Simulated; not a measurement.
# LiF (Fm-3m): Na_Li, q = −1, part 2 of 2

One charge state (−1) of a substitutional impurity in LiF (Fm-3m), run in a cell of 54 host atoms with 1 Li taken out and 1 Na put in.

Plane-wave PAW DFT, PBEsol; relaxation and single points of a defect supercell at fixed charge in a uniform background.

So far: The structure; Relaxation, PBEsol.

**3. Single point on the relaxed structure**

Level of this step: plane-wave PAW DFT, PBEsol; single point of a charged defect supercell on the structure relaxed with PBEsol; PAW set soft_1.

The relaxed structure is kept and the sampling changed to a 2×2×2 shifted mesh. This run also reports how far each state near the gap is spread, and the spin density at the nuclei.

The sampling is now a 2×2×2 shifted mesh.

qm1_M1.point/input.yaml reads:

```yaml
crystal:
  checkpoint: "../qm1_M1.relax.run"
  host: checkpoint
total_charge: -1
basis:
  ecutwfc: 420
  xc_grid: 2
hamiltonian:
  xc: pbesol
  pseudopotentials: { kind: paw, paw: { folder: soft_1 }, xc_functional: pbe }
kpoints:
  mp_grid: { grid: [2, 2, 2], shift: [0.5, 0.5, 0.5] }
magnetization:
  spin_polarized: true
  initial_magnetization: 1
  spin_locking: { lock_magnetization: hard }
scf:
  occupations: { method: fermi_dirac, width: 0.01 }
  max_iter: 60
output:
  forces: true
  eigenvalues: true
  charged_corrections:
    epsilon: 2.09
    static_epsilon: 9.46
    defect_position: [0.666667, 0.666667, 0.333333]
  eigenstates: { localisation: true }
  populations: true
  efg: {}
  band_densities: [{ bands: [v1, v1] }, { bands: [c1, c1] }]
  write_density: true
  write_potential: true
  volumetric_format: npy
  elf: true
checkpoint:
  read: "../qm1_M1.relax.run"
  write: "../qm1_M1.point.run"
  compress: false
  write_wavefunctions: false
  write_every: 100000
```

Started as:

```
dft run input.yaml --threads 4 --pin off --max-ram 7536MiB --backend cpu --events-out ev --progress --plain --runs-dir out
```

Numbers of over 12 decimals in the logs are rounded to 6 here.

Output:

```text
[...]
Warning: at least one further symmetry operation maps every atom of the structure, as the run holds it, onto an atom to within 2.02e-5 (fractional), and is not used: no operation is sought that the atoms, as the run holds them, miss by more than 2.00e-5, [...]
crystal.checkpoint: the structure is that of <dir>, a `relax` run, at its step 5: its result, under pbesol at a charge of -1 e; 54 atoms read, 0 with a starting moment; crystal.structure_sha256 for this input is
[...]
Crystal: 54 atoms, lattice volume = 434.138 Å³
Basis set: ecut = 420 eV, 8441 PW (Γ), exchange–correlation on 120×120×120 points (8 copies of the dense FFT grid, shifted against one another)
Bands: 193, of which v1, the nominal top of the filled ones, is band 139 counted from 1 (138 counted from 0)
Symmetry: 1 space group operations
[...]
k-points: 4 of 8 (time reversal used)
[...]
Stability of the state it starts from, as read at its close in the collinear treatment: not read negative (Ritz values of 1 − χ₀K, real part plus size of imaginary part, from 1.0 to 1.2, by its mixing steps under no symmetry); [...]
Starting moments: Σ|m| = 1 μB on 54 of 54 sites; this step starts from the density that it was given
[...]
iter 1 solved again at ethr=5.00e-6 eV; its pass at ethr=3.10e-3 eV (dr2=1.38e-2 eV) is discarded
[...]
SCF iter   8: F=-28438.315882 eV  HF=-28438.315882 eV  |F-HF|=6.15e-10  |Δ(HF+E_count)|=   3.07e-9  Δρ=4.21e-7 (↑3.44e-7 ↓4.21e-7)  dr2=2.10e-9  dr2_m=1.07e-10  M=1.000 μB ∫|m|=1.026 μB  ethr=1.13e-11  ⟨swp⟩=6.1  Hψ=6799  notcnv=0
SCF 1 converged in 8 iterations: F = -28438.315882 eV  dr2 = 2.10e-9
[...]
SCF converged after 8 iterations
[...]
Magnetization: 1.0000 μB (139.0000 up, 138.0000 down)
Absolute magnetization: 1.0262 μB (∫|ρ↑−ρ↓|, with the PAW one-centre terms)
[...]
Per-site moments (μB) at R_I (Å): [(0.00332518, 0.775144), (0.00302443, 0.817162), (0.00491526, 0.825301), [... 51 left out ...]
Free energy (F): -28438.315882 eV
[...]
Internal energy: -28438.315882 eV  (E = F + TS)
E sigma→0 (E₀):  -28438.315882 eV
Fermi energy:    10.534570 (↑ 10.918430, ↓ 5.760083) eV
[...]
--- Forces (eV/Å), atoms counted from 1 ---
  atom   1  Li     0.00430854     0.00193739    -0.02165762
  atom   2  F     -0.00466155    -0.00478249     0.01050098
  [... 18 atoms left out ...]
  atom  21  Li    -0.02574492     0.02548900     0.00071327
  [... 6 atoms left out ...]
  atom  28  F      0.01833795     0.01321156    -0.11242111
  [... 3 atoms left out ...]
  atom  32  F      0.01829487    -0.11211741     0.01350581
  [... 1 atom left out ...]
  atom  34  F      0.11228586    -0.01820868    -0.01835622
  [... 2 atoms left out ...]
  atom  37  Li     0.00011241     0.02430176    -0.02422830
  [... 1 atom left out ...]
  atom  39  Li    -0.01787411     0.00291170    -0.01775865
  [... 4 atoms left out ...]
  atom  44  F     -0.11226927     0.01802864     0.01826659
  [... 1 atom left out ...]
  atom  46  F     -0.01835854     0.11254998    -0.01350709
  [... 3 atoms left out ...]
  atom  50  F     -0.01864485    -0.01319109     0.11226194
  atom  51  Na     0.00020639    -0.00018520     0.00031156
  [... 3 atoms left out ...]
  max |Σ_I F_I| component: 4.83e-7 eV/Å
--- PAW observables at the nuclei: V_zz in 10²¹ V/m², potentials from the cell's mean, atoms counted from 1 ---
  [... 40 lines on atoms farther from the defect left out ...]
  atom  21  Li V_zz =    -0.028868   η = 0.4722   by run symmetry: allowed
            electrostatic potential = -166.801412 V   contact ρ = 93.091136 e/Å³   contact ρ_s (e/Å³): all electrons +0.140460, valence +0.139239
  [... 12 lines on atoms farther from the defect left out ...]
  atom  28  F  V_zz =    -1.418949   η = 0.0111   by run symmetry: allowed
[...]
atom  32  F  V_zz =    -1.418715   η = 0.0114   by run symmetry: allowed
[...]
atom  34  F  V_zz =    -1.419115   η = 0.0116   by run symmetry: allowed
[...]
atom  37  Li V_zz =    -0.029163   η = 0.4412   by run symmetry: allowed
[...]
atom  39  Li V_zz =    -0.031177   η = 0.5789   by run symmetry: allowed
[...]
atom  44  F  V_zz =    -1.419155   η = 0.0120   by run symmetry: allowed
[...]
atom  46  F  V_zz =    -1.418866   η = 0.0109   by run symmetry: allowed
[...]
atom  50  F  V_zz =    -1.418761   η = 0.0109   by run symmetry: allowed
[...]
atom  51  Na V_zz =    -0.007693   η = 0.7899   by run symmetry: allowed
[...]
--- Charged-cell corrections in eV (Makov–Payne, q = -1.000 e, ε = 2.090 of the electrons, 9.460 with the ions) ---
[...]
E_corr1          = +1.314032  (monopole, q²α_M/2εL)
  F Makov-Payne    = n/a  (the rows are of the electrons' constant alone; dft place-levels tells what screens the charge)
[...]
--- Band table (eV; the first three rows and the last of 8) ---
[...]
[... further k-points left out ...]
--- Löwdin populations: 54 sites ---
  site symbol       q [e]    m [muB]
     0     Li      2.2375     0.0156
     1      F      7.7280     0.0068
  [... 18 atoms left out ...]
    20     Li      2.2498     0.0303
  [... 6 atoms left out ...]
    27      F      7.7343     0.0133
  [... 3 atoms left out ...]
    31      F      7.7343     0.0133
  [... 1 atom left out ...]
    33      F      7.7343     0.0133
  [... 2 atoms left out ...]
    36     Li      2.2496     0.0301
  [... 1 atom left out ...]
    38     Li      2.2520     0.0326
  [... 4 atoms left out ...]
    43      F      7.7343     0.0133
  [... 1 atom left out ...]
    45      F      7.7343     0.0133
  [... 3 atoms left out ...]
    49      F      7.7343     0.0133
    50     Na      8.3262     0.1094
  [... 3 atoms left out ...]
  spilling = 0.005896 (of n_electrons = 277.000000)
--- Band densities, each state counted as filled ---
  window                                       electrons  max residual (eV)  cut levels
  bands: [v1, v1]                    1.000000 + 1.000000             2.2e-4           0
  bands: [c1, c1]                    1.000000 + 1.000000             2.6e-4           0
```

Wall time 71 s (4 threads of Arm Neoverse V1, shared host); peak memory 2 GiB; 4.4 min of CPU time.

Under PBEsol at a 2×2×2 shifted mesh the largest force component on this structure is 0.11 eV/Å, so it isn't at rest in these settings.

From eigenstates.tsv, first k-point; energies on the run's zero. The participation number counts the atoms that a state is spread over, of 54; bands count from 0.

| spin | band | energy (eV) | occupation | participation | largest share on | share |
| --- | --- | --- | --- | --- | --- | --- |
| down | 132 | 0.971 | 1.00 | 22.5 | F30 | 0.07 |
| down | 133 | 1.015 | 1.00 | 19.9 | F34 | 0.08 |
| down | 134 | 1.035 | 1.00 | 22.9 | F34 | 0.07 |
| down | 135 | 1.036 | 1.00 | 22.6 | F32 | 0.07 |
| down | 136 | 1.150 | 1.00 | 22.4 | F44 | 0.07 |
| down | 137 | 1.150 | 1.00 | 22.4 | F32 | 0.07 |
| down | 138 | 10.362 | 0.00 | 52.3 | Na51 | 0.04 |
| down | 139 | 11.385 | 0.00 | 47.5 | F6 | 0.04 |
| down | 140 | 11.761 | 0.00 | 49.1 | F6 | 0.03 |
| down | 141 | 11.884 | 0.00 | 50.5 | Li5 | 0.03 |
| down | 142 | 12.003 | 0.00 | 45.1 | F8 | 0.04 |
| up | 133 | 1.001 | 1.00 | 20.2 | F34 | 0.08 |
| up | 134 | 1.021 | 1.00 | 23.5 | F34 | 0.07 |
| up | 135 | 1.022 | 1.00 | 23.2 | F32 | 0.07 |
| up | 136 | 1.135 | 1.00 | 22.9 | F44 | 0.07 |
| up | 137 | 1.136 | 1.00 | 22.8 | F32 | 0.07 |
| up | 138 | 10.215 | 1.00 | 50.2 | Na51 | 0.04 |
| up | 139 | 11.248 | 0.00 | 46.1 | F6 | 0.05 |
| up | 140 | 11.631 | 0.00 | 48.6 | Li5 | 0.03 |
| up | 141 | 11.779 | 0.00 | 50.4 | F26 | 0.03 |
| up | 142 | 11.906 | 0.00 | 47.7 | F8 | 0.03 |
| up | 143 | 11.907 | 0.00 | 47.6 | F20 | 0.03 |

Valence electrons by atom (Löwdin), nearest atoms first, with the excess over far atoms of the same element, which can also hold differences between inequivalent host sites (the log counts sites from 0):

| atom | distance from the centre (Å) | electrons | excess |
| --- | --- | --- | --- |
| Na51 | 0.01 | 8.326 | - |
| F50 | 2.14 | 7.734 | 0.006 |
| F34 | 2.14 | 7.734 | 0.006 |
| F32 | 2.14 | 7.734 | 0.006 |
| F46 | 2.14 | 7.734 | 0.006 |
| F44 | 2.14 | 7.734 | 0.006 |
| F28 | 2.15 | 7.734 | 0.006 |
| Li39 | 2.86 | 2.252 | 0.013 |

The atoms' spheres hold 0.27 of the 1 μB, none over 0.02 μB.

Contact couplings A = (2/3) μ0 ge μB gN μN ρs / (2S h), for each element's most abundant magnetic isotope:

| atom | isotope | distance from the centre (Å) | contact spin density (e/Å³) | A (MHz) |
| --- | --- | --- | --- | --- |
| F28 | 19F | 2.15 | 1.39 | 866.3 |
| F46 | 19F | 2.14 | 1.39 | 866.2 |
| F32 | 19F | 2.14 | 1.39 | 866.1 |
| F50 | 19F | 2.14 | 1.39 | 866.0 |
| F44 | 19F | 2.14 | 1.39 | 866.0 |
| F34 | 19F | 2.14 | 1.39 | 866.0 |
| F26 | 19F | 3.48 | 0.880 | 548.5 |
| F52 | 19F | 3.47 | 0.880 | 548.4 |
| F8 | 19F | 3.48 | 0.787 | 490.7 |
| F16 | 19F | 3.48 | 0.787 | 490.7 |

Spin density in the ac plane at fractional y = 0.667, through the centre, with atoms of Li and Na within 0.45 Å of it.

Values in units of 1e-2 e/Å³, 13 rows by 16 columns, each cell a mean:
```
0.3 0.1 0.2 0.2 0.2 0.2 0.1 0.2 0.2 0.2 0.2 0.2 0.2 0.3 0.3 0.2
0.2 0.1 0.2 0.2 0.2 0.2 0.2 0.2 0.2 0.2 0.2 0.2 0.2 0.2 0.2 0.2
0.2 0.2 0.2 0.2 0.1 0.2 0.2 0.2 0.2 0.2 0.2 0.2 0.2 0.2 0.2 0.2
0.2 0.2 0.2 0.1 0.2 0.3 0.2 0.3 0.3 0.2 0.3 0.2 0.2 0.2 0.2 0.2
0.3 0.1 0.2 0.2 0.2 0.4 0.3 0.5 0.5 0.4 0.4 0.3 0.2 0.2 0.2 0.2
0.2 0.2 0.2 0.2 0.3 0.4 0.6 0.8 0.7 0.7 0.7 0.5 0.4 0.3 0.2 0.2
0.2 0.2 0.2 0.2 0.3 0.5 0.7 0.8 0.8 0.7 0.8 0.8 0.7 0.5 0.4 0.3
0.2 0.2 0.2 0.2 0.2 0.3 0.6 0.8 0.7 0.3 0.4 0.5 0.8 0.7 0.5 0.2
0.5 0.1 0.2 0.2 0.2 0.5 0.4 0.8 0.8 0.4 1.5 0.9 0.5 0.8 0.7 0.3
0.2 0.1 0.2 0.2 0.2 0.2 0.2 0.6 0.8 0.7 0.4 0.3 0.4 0.8 0.7 0.5
0.4 0.3 0.2 0.2 0.2 0.2 0.3 0.4 0.6 0.7 0.8 0.8 0.8 0.8 0.7 0.6
0.4 0.3 0.2 0.2 0.2 0.2 0.2 0.3 0.4 0.5 0.6 0.7 0.7 0.8 0.7 0.5
0.3 0.2 0.2 0.2 0.1 0.3 0.2 0.2 0.2 0.2 0.4 0.3 0.5 0.6 0.5 0.3
```
Columns run along a (8.5 Å), rows up along c (8.5 Å). Atoms in or near the plane, at fractional coordinates: Li at (0.00, 0.00), Li at (0.00, 0.33), Li at (0.00, 0.67), Li at (0.33, 0.00), Li at (0.33, 0.33), Li at (0.33, 0.67), Li at (0.67, 0.00), Na at (0.67, 0.33), Li at (0.67, 0.67).

Valence density in the ac plane at fractional y = 0.667, through the centre, with atoms of Li and Na within 0.45 Å of it. It is the smooth field of the valence electrons, not physical close to the nuclei.

Values in e/Å³, 13 rows by 16 columns, each cell a mean:
```
 3  1  0  0  0  3  1  0  0  0  2  2  0  0  0  1
 0  0  0  0  0  0  0  0  0  0  0  0  0  0  0  0
 0  0  0  0  0  0  0  0  0  0  0  0  0  0  0  0
 2  0  0  0  1  3  0  0  0  0  3  1  0  0  0  2
 5  1  0  0  1  5  1  0  0  0  3  3  0  0  0  2
 0  0  0  0  0  0  0  0  0  0  0  0  0  0  0  0
 0  0  0  0  0  0  0  0  0  0  0  0  0  0  0  0
 0  0  0  0  1  1  0  0  0  1  4  1  0  0  0  1
 5  1  0  0  2  6  1  0  0  2 14 10  0  0  0  3
 1  0  0  0  0  1  1  0  0  0  2  4  1  0  0  0
 0  0  0  0  0  0  0  0  0  0  0  0  0  0  0  0
 0  0  0  0  0  0  0  0  0  0  0  0  0  0  0  0
 4  0  0  0  2  5  1  0  0  0  4  2  0  0  0  3
```
Columns run along a (8.5 Å), rows up along c (8.5 Å). Atoms in or near the plane, at fractional coordinates: Li at (0.00, 0.00), Li at (0.00, 0.33), Li at (0.00, 0.67), Li at (0.33, 0.00), Li at (0.33, 0.33), Li at (0.33, 0.67), Li at (0.67, 0.00), Na at (0.67, 0.33), Li at (0.67, 0.67).

Electrostatic potential energy in the ac plane at fractional y = 0.667, through the centre, with atoms of Li and Na within 0.45 Å of it. With pseudopotentials it is smooth inside the atoms' cores, unlike the true potential.

Values in eV, 13 rows by 16 columns, each cell a mean:
```
-21  -8   6   7   0 -18 -13   4   7   4 -14 -19   0   7   6  -5
  4   4   6   8   7   5   4   6   8   8   6   3   5   7   8   7
  6   7   7   6   4   5   7   8   7   4   4   7   8   7   6   4
-12   4   7   4 -14 -18   0   7   6  -6 -21  -7   6   7   0 -18
-27  -7   6   6  -7 -26 -14   5   7   1 -21 -22   0   7   4 -14
 -1   1   6   8   7   2   0   5   8   7   4  -1   4   7   8   5
  7   7   7   7   7   7   7   7   7   6   6   7   8   8   7   7
 -3   6   7   4  -7  -6   5   7   5 -10 -18  -3   7   7   2  -9
-28  -5   6   5 -14 -29 -10   6   6 -11 -33 -30  -2   7   3 -19
-10  -4   6   7   4  -8  -7   5   7   5 -10 -20  -3   6   7   2
  7   6   7   8   7   7   6   7   8   7   7   6   6   7   8   7
  4   7   8   5   0   1   7   8   7   2   1   6   8   7   4   0
-21   0   7   5 -15 -26  -6   6   6  -6 -26 -13   5   7   1 -21
```
Columns run along a (8.5 Å; values clipped at the 3rd and 97th percentile), rows up along c (8.5 Å). Atoms in or near the plane, at fractional coordinates: Li at (0.00, 0.00), Li at (0.00, 0.33), Li at (0.00, 0.67), Li at (0.33, 0.00), Li at (0.33, 0.33), Li at (0.33, 0.67), Li at (0.67, 0.00), Na at (0.67, 0.33), Li at (0.67, 0.67).

From the caveats of place-levels on the PBEsol run of this state at a 2×2×2 shifted mesh, each cut to its opening words:

- charge −1 (1 μB): it parts from the run at its places by a charge that spreads by about 2 Å along one vector (1.2 Å or more is wide), by its potential at epsilon 2.09, taken for [...]
- charge −1 (1 μB): a band-filling correction moves a carrier to the host's band edge, which changes its energy by -0.645 eV
- charge −1 (1 μB): its alignment with the host at atomic sites is doubtful: the cell is too small to show whether the defect's potential has decayed: take a larger one
- charge −1 (1 μB): its moments are held at its close (magnetization.spin_locking), by a field of 0.173 eV a Bohr magneton, and its energy and levels are of the state that this [...]

**4. Outcome**

```json
{
 "charge": "−1",
 "total moment": "1.00 μB, locked in the input",
 "energy gained in the first finished relaxation of this state as set up": "0.80 eV, from the randomly displaced start",
 "largest displacement from the ideal sites": "0.14 Å",
 "neighbours of Na51": "F 2.14, F 2.14, F 2.14, F 2.14, F 2.14, F 2.14 Å",
 "move of Na51 off its site": "0.00 Å",
 "states at the filling edge": "highest filled above lowest empty"
}
```

**Reading.** At charge −1 the cell relaxes by 0.80 eV from its start (a figure that depends in part on that start) in its first finished relaxation; after the last one (PBEsol) atoms stand up to 0.14 Å from the ideal sites. place-levels (PBEsol) holds charge −1 at 1 μB, and puts (0/−1) at 9.13 eV (with band filling) above the valence top, with a gap of 9.06 eV. The energy fell by 0.802 eV from the randomly displaced start; against the sites as typed, F32 ends farthest off, by 0.14 Å, once the mean shift is taken out. Against a neutral run at the same places, place-levels reads the difference in charge as wide (1.99 Å where it is widest against the cell, wide from 1.20 Å); the carrier so read can be that of either run. Under PBEsol at a 2×2×2 shifted mesh, the highest filled level lies above the lowest empty one, over k-points or spin channels, under a smearing of 0.01 eV. Under PBEsol at a 2×2×2 shifted mesh, the place-levels run that reads this state adds a band-filling term of -0.64 eV, which it does where it finds carriers beyond a band edge of the host. Under PBEsol the spin or a carrier reads as spread out; as far as it is, those hyperfine couplings shrink as the cell grows and aren't those of a centre alone. Keep in mind: the images are only 8.5 Å apart; PBEsol makes the gap too small and tends to spread out bound carriers; force components of up to 0.11 eV/Å remain in a run at the final settings.

[Logs are printed without paths, hosts, clocks, repeated set-up lines and the standing remarks that a program may print on its own settings, such as how far it seeks lower states.]

[Hosts, paths, dates, database ids (printed as entryN), source tags and the programs' standing remarks are cut or masked in the printed files.]

[A defect's name tells the site on which it was built; relaxed atoms can leave that site.]

[For some hosts the program warned that the k-mesh of the response run may be too coarse for force constants and the static dielectric constant; such warnings are not shown here.]
